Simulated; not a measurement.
## ThSiO4 (I4_1/amd): the host for defect calculations

Before any defect goes in: ThSiO4 (I4_1/amd) at rest, and how it screens a charge.

Main program and level: unnamed code; plane-wave PAW DFPT, PBEsol; dielectric tensors, Born charges and zone-centre modes of the host; PAW set soft_1, in the first sound run; inputs show where later runs differ.

**1. Starting point**

It takes space group I4_1/amd (No. 141, tetragonal). Conventional cell: a = 7.130 Å, b = 7.130 Å, c = 6.302 Å, α = 90.00°, β = 90.00°, γ = 90.00°. Nearest to Th lie 8 O at 2.36 to 2.45 Å. Nearest to Si lie 4 O at 1.64 Å. O has 1 Si at 1.64 Å and 2 Th at 2.36 to 2.45 Å nearest. Farther neighbours and most contacts between anions are not listed.

**2. Dielectric tensors of the host**

The response to a uniform electric field gives the electronic dielectric tensor.

eps/input.yaml reads:

```yaml
crystal:
  lattice:
    - [-3.5651647199, 3.5651647199, 3.1510037813]
    - [3.5651647199, -3.5651647199, 3.1510037813]
    - [3.5651647199, 3.5651647199, -3.1510037813]
  atoms:
    - { symbol: Th, position: [0.5, 0.5, 0.0] }
    - { symbol: Th, position: [0.25, 0.75, 0.5] }
    - { symbol: Si, position: [0.0, 0.0, 0.0] }
    - { symbol: Si, position: [0.75, 0.25, 0.5] }
    - { symbol: O, position: [0.1669372869, 0.3441746606, 0.1772373737] }
    - { symbol: O, position: [0.7396999133, 0.4169372869, 0.3227626263] }
    - { symbol: O, position: [0.0941746606, 0.4169372869, 0.6772373737] }
    - { symbol: O, position: [0.1669372869, 0.9896999133, 0.8227626263] }
    - { symbol: O, position: [0.6558253394, 0.8330627131, 0.8227626263] }
    - { symbol: O, position: [0.5830627131, 0.2603000867, 0.6772373737] }
    - { symbol: O, position: [0.5830627131, 0.9058253394, 0.3227626263] }
    - { symbol: O, position: [0.0103000867, 0.8330627131, 0.1772373737] }
basis:
  ecutwfc: 420
hamiltonian:
  xc: pbesol
  pseudopotentials: { kind: paw, paw: { folder: soft_1 }, xc_functional: pbe }
kpoints:
  mp_grid: { grid: [5, 5, 5] }
scf:
  occupations: { method: fixed }
  max_iter: 100
phonons:
  method: dfpt
  dielectric: true
  rigid_motions: translations
```

Run with:

```console
> dft run input.yaml --threads 4 --pin off --max-ram 17899MiB --backend cpu --events-out ev --progress --plain --runs-dir out
```

Numbers of over 12 decimals in the logs are rounded to 6 here.

The program printed:

```text
[... repeated set-up lines and file paths are left out, and long positions are rounded to six places ...]
Engine: dft, aarch64-unknown-linux-gnu
Pseudopotentials: kind: paw
Pseudopotential: Th, paw, valence charge 12, recommended cutoff 420 eV (normal), soft_1/Th.paw
Pseudopotential: Si, paw, valence charge 4, recommended cutoff 420 eV (normal), soft_1/Si.paw
Pseudopotential: O, paw, valence charge 6, recommended cutoff 420 eV (normal), soft_1/O.paw
Functional definition: PBEsol
  exchange = pbesol_x
  correlation = pbesol_c
Crystal: 12 atoms, lattice volume = 160.202 Å³
Basis set: ecut = 420 eV, 3111 PW (Γ), exchange–correlation on 80×80×80 points (8 copies of the dense FFT grid, shifted against one another)
Bands: 52, of which v1, the nominal top of the filled ones, is band 40 counted from 1 (39 counted from 0)
Symmetry: 16 space group operations
k-points: 63 of 125 (irreducible under 1 space group operation, time reversal used)
Non-local potential: Th, projectors of the file, l = 0: 3, l = 1: 2, l = 2: 2, l = 3: 3
Non-local potential: Si, projectors of the file, l = 0: 2, l = 1: 2, l = 2: 1
Non-local potential: O, projectors of the file, l = 0: 2, l = 1: 2, l = 2: 1
PAW form: soft (Blöchl's): semilocal exchange-correlation on the pseudo side does not see the compensation charge
PAW frozen core: Th, regenerated for the run's functional, and the local potential with it (the file was generated under x = pbe(κ = 0.804, μ = 0.219515), c = pbe(β = 0.066725))
PAW frozen core: Si, regenerated for the run's functional, and the local potential with it (the file was generated under x = pbe(κ = 0.804, μ = 0.219515), c = pbe(β = 0.066725))
PAW frozen core: O, regenerated for the run's functional, and the local potential with it (the file was generated under x = pbe(κ = 0.804, μ = 0.219515), c = pbe(β = 0.066725))
PAW one-centre angular grid: Th, 590 points (default); XC on 64 Gauss nodes
PAW one-centre angular grid: Si, 110 points (default); XC on 64 Gauss nodes
PAW one-centre angular grid: O, 110 points (default); XC on 64 Gauss nodes
Initial density: superposition of atomic densities (chi_scale 0.1, normalization cell, long waves kept (reshape's long-wave potential 0.01 eV rms))
Initial wavefunctions: pseudopotential atomic-orbital guess
Functional: x = pbesol(κ = 0.804, μ = 0.123457), c = pbesol(β = 0.046)
SCF iter   1: F=—  HF=-31876.744049 eV  |F-HF|=—  |Δ(HF+E_count)|=         —  Δρ=6.54e-2  dr2=1.14e1  ethr=3.10e-3  ⟨swp⟩=4.3  Hψ=11388  notcnv=0  defer=463
preconditioner: auto → Resta (q_TF=auto, 2.430 Å⁻¹)  ε∞=5.6  [insulator: Δε(μ)=3.768 eV  Ē_g=11.940 eV  n_scr=42 (ndim 8)  ℏωp=25.6 eV  f_vac=0.000  ε∞_Penn≈5.6]
SCF iter   2: F=—  HF=-31874.315087 eV  |F-HF|=—  |Δ(HF+E_count)|=    2.43e0  Δρ=3.50e-2  dr2=2.96e0  ethr=3.10e-3  ⟨swp⟩=3.0  Hψ=6824  notcnv=0  defer=501
SCF iter   3: F=—  HF=-31873.651851 eV  |F-HF|=—  |Δ(HF+E_count)|=   6.63e-1  Δρ=1.34e-2  dr2=3.50e-1  ethr=3.10e-3  ⟨swp⟩=4.1  Hψ=5126  notcnv=0  defer=523
SCF iter   4: F=—  HF=-31873.598420 eV  |F-HF|=—  |Δ(HF+E_count)|=   5.34e-2  Δρ=5.05e-3  dr2=4.02e-2  ethr=4.37e-4  ⟨swp⟩=2.5  Hψ=5613  notcnv=0  defer=592
SCF iter   5: F=—  HF=-31873.605781 eV  |F-HF|=—  |Δ(HF+E_count)|=   7.36e-3  Δρ=1.06e-3  dr2=3.00e-3  ethr=5.03e-5  ⟨swp⟩=2.0  Hψ=4663  notcnv=0  defer=629
SCF iter   6: F=—  HF=-31873.608045 eV  |F-HF|=—  |Δ(HF+E_count)|=   2.26e-3  Δρ=2.08e-4  dr2=7.95e-5  ethr=3.75e-6  ⟨swp⟩=2.0  Hψ=4962  notcnv=0  defer=629
SCF iter   7: F=—  HF=-31873.608152 eV  |F-HF|=—  |Δ(HF+E_count)|=   1.07e-4  Δρ=3.69e-5  dr2=2.80e-6  ethr=9.94e-8  ⟨swp⟩=2.0  Hψ=5100  notcnv=0  defer=568
SCF iter   8: F=—  HF=-31873.608154 eV  |F-HF|=—  |Δ(HF+E_count)|=   2.25e-6  Δρ=9.24e-6  dr2=1.53e-7  ethr=3.50e-9  ⟨swp⟩=2.1  Hψ=4585  notcnv=0  defer=502
SCF iter   9: F=—  HF=-31873.608154 eV  |F-HF|=—  |Δ(HF+E_count)|=   2.02e-7  Δρ=1.77e-6  dr2=5.62e-9  ethr=1.92e-10  ⟨swp⟩=2.0  Hψ=5173  notcnv=0  defer=501
SCF iter  10: F=—  HF=-31873.608154 eV  |F-HF|=—  |Δ(HF+E_count)|=   5.03e-9  Δρ=3.66e-7  dr2=3.17e-10  ethr=7.03e-12  ⟨swp⟩=2.0  Hψ=5296  notcnv=0  defer=501
SCF iter  11: F=-31873.608154 eV  HF=-31873.608154 eV  |F-HF|=3.64e-12  |Δ(HF+E_count)|=  2.18e-10  Δρ=8.92e-8  dr2=1.38e-11  ethr=1.00e-12  ⟨swp⟩=17.4  Hψ=25770  notcnv=0
SCF 1 converged in 11 iterations: F = -31873.608154 eV  dr2 = 1.38e-11
  greatest PAW one-centre occupation: 0.981 electrons in one spin orbital (limit 2), on the Th atom at site 1 (counted from 0), in its partial waves of l = 0
NSCF: frozen V_eff on 9 k-points
DFPT response loops at Γ: preconditioner auto → none (the input reference at scf.mixing.eps_inf says where Resta's filter doesn't serve); β = 0.50; Broyden in place of MSR1
SCF converged after 11 iterations
Free energy (F): -31873.608154 eV
Harris-Foulkes:  -31873.608154 eV  (|F-HF|=3.64e-12)
Internal energy: -31873.608154 eV  (E = F + TS)
E sigma→0 (E₀):  -31873.608154 eV
Fermi energy:    7.591989 eV
--- Per-component energies (eV) ---
  E_band       = -100.601148
  E_kinetic    = 1898.206391
  E_local      = -3819.942761  (includes V_loc(G=0)·N_el)
  E_nonlocal   = 764.752141
  E_hartree    = 1346.760776
  E_xc         = -1872.004233
  E_vxc        = -1188.432171  (∫ρ·V_xc dr)
  E_paw        = -25598.360292  (= ΣΔE_a)
  E_vpaw       = -448.712558  (= ΣTr[D̂ρ^β])
  E_aug_tail   = 0.006279  (compensation charges beyond the density's cutoff)
  E_ewald      = -4593.646094
  E_core_change = 0.619638  (= ΣΔE_core)
  E_smearing   = -0.000000  (= −TS)
  E_closure    = 0.000000  (closes the sum)
  Σ components = -31873.608154   (vs F -31873.608154, Δ=0.00e0)
--- Band table (eV; the first three rows and the last of 63) ---
  k-point 0: bands = ["-28.9292", "-28.8459", "-10.5936", "-10.4755", [... 44 left out ...] "13.6829", "13.6829", "13.7014", "13.8087"]
  k-point 1: bands = ["-28.9213", "-28.8539", "-10.6837", "-10.6050", [... 44 left out ...] "13.6006", "13.6352", "13.7487", "13.7684"]
  [... further k-points left out ...]
--- Phonons (Γ-DFPT): 7 representative perturbations + reference, on 63 of 125 k-points (Σ response iterations 28) ---
  k mesh reduced under 1 symmetry operation, with k and −k counted as one. Each operation leaves every solved perturbation unchanged. A smaller set is not considered because the run solves the response to a homogeneous field
  ASR residual: 4.103e-5 → 0.000e0 eV/Å²; symmetrization residual: 7.319e-6 eV/Å²
  ASR residual per site (eV/Å²): 4.10e-5 4.10e-5 3.42e-5 3.42e-5 2.85e-5 2.85e-5 2.85e-5 2.85e-5 2.85e-5 2.85e-5 2.85e-5 2.85e-5
  Γ frequencies (cm⁻¹): 0.00 0.00 0.00 120.06 120.27 124.61 124.61 186.88 186.88 193.85 193.85 203.28 248.94 270.89 281.37 281.37 299.17 303.95 303.95 347.73 418.17 421.65 421.65 488.11 488.11 525.14 539.82 563.10 811.17 811.17 838.57 838.57 859.77 868.01 [...]
  ε∞ (high-frequency dielectric tensor):
        3.703594     0.000000     0.000000
        0.000000     3.703594     0.000000
        0.000000     0.000000     3.932183
  ε⁰ (static dielectric tensor: ions relaxed, cell fixed):
       13.485532     0.000000     0.000000
        0.000000    13.485532    -0.000000
        0.000000    -0.000000    12.002460
  ε⁰ − ε∞ (ionic part):
        9.781937     0.000000     0.000000
        0.000000     9.781937    -0.000000
        0.000000    -0.000000     8.070278
  softest optical mode at Γ: 120.06 cm⁻¹; the repairs (sum rule, projections) moved no ω² at Γ by more than (2.26 cm⁻¹)²
  Born effective charges Z* (e; rows j = field, columns β = displacement):
    site 0:
         5.56205    0.00000   -0.00000
         0.00000    5.56205   -0.00000
        -0.00000    0.00000    5.35251
    site 1:
         5.56205    0.00000    0.00000
         0.00000    5.56205    0.00000
         0.00000    0.00000    5.35251
    site 2:
         3.14903    0.00000    0.00000
         0.00000    3.14903   -0.00000
        -0.00000    0.00000    4.32590
    site 3:
         3.14903    0.00000   -0.00000
         0.00000    3.14903    0.00000
         0.00000    0.00000    4.32590
    site 4:
        -3.29636    0.00000   -0.28719
         0.00000   -1.05917    0.00000
        -0.28283    0.00000   -2.41960
    site 5:
        -1.05917    0.00000    0.00000
        -0.00000   -3.29636    0.28719
         0.00000    0.28283   -2.41960
    site 6:
        -1.05917    0.00000    0.00000
         0.00000   -3.29636   -0.28719
         0.00000   -0.28283   -2.41960
    site 7:
        -3.29636    0.00000    0.28719
         0.00000   -1.05917    0.00000
         0.28283    0.00000   -2.41960
    site 8:
        -1.05917    0.00000    0.00000
        -0.00000   -3.29636   -0.28719
        -0.00000   -0.28283   -2.41960
    site 9:
        -3.29636    0.00000    0.28719
         0.00000   -1.05917    0.00000
         0.28283    0.00000   -2.41960
    site 10:
        -3.29636    0.00000   -0.28719
[...]
site 11:
[...]
Z* charge neutrality: 2.464e-5 e pre-enforcement
  k-mesh period / interband length: 31.5 Å / 1.27 Å = 24.75 at k = (0.0000, 0.0000, 0.0000), direct gap 5.080 eV — 14 or more, which is no proof of convergence
  optical modes at Γ without the LO–TO term, one row a degenerate level:
      ω (cm⁻¹)  modes    IR ((D/Å)²/amu)
[...]
optical modes at Γ + LO–TO along q̂ = [1.0000, 0.0000, 0.0000]:
      ω (cm⁻¹)  modes    IR ((D/Å)²/amu)
[...]
optical modes at Γ + LO–TO along q̂ = [0.0000, 1.0000, 0.0000]:
      ω (cm⁻¹)  modes    IR ((D/Å)²/amu)
[...]
optical modes at Γ + LO–TO along q̂ = [0.0000, 0.0000, 1.0000]:
      ω (cm⁻¹)  modes    IR ((D/Å)²/amu)
[...]
418.17      1             0.0000
        421.65      2             8.3029
        488.11      2             0.0000
        525.14      1             0.0000
        563.10      1             0.0000
        574.00      1            10.7515
        811.17      2           121.1823
        838.57      2             0.0000
        859.77      1             0.0000
        868.01      1             0.0000
        902.89      1             0.0000
       1015.86      1            80.7894
```

Wall time 4.3 min (4 threads of Arm Neoverse V1, shared host); peak memory 2.5 GiB; 17 min of CPU time.

The column dr2 measures how far the density is from self-consistency, as an energy; F and HF (Harris–Foulkes) agree once it is small.

Electronic dielectric tensor:

```
3.70 0.00 0.00
0.00 3.70 0.00
0.00 0.00 3.93
```

Static dielectric tensor:

```
13.49  0.00  0.00
 0.00 13.49  0.00
 0.00  0.00 12.00
```

The principal values of the electronic dielectric tensor are 3.70, 3.70 and 3.93. The principal values of the static dielectric tensor are 12.00, 13.49 and 13.49.

[end of part 1 of 3]

[Logs are printed without paths, hosts, clocks, repeated set-up lines and the standing remarks that a program may print on its own settings, such as how far it seeks lower states.]

[Hosts, paths, dates, database ids (printed as entryN), source tags and the programs' standing remarks are cut or masked in the printed files.]

[Runs of the host that timed out are not shown.]

[For some hosts the program warned that the k-mesh of the response run may be too coarse for force constants and the static dielectric constant; such warnings are not always shown.]
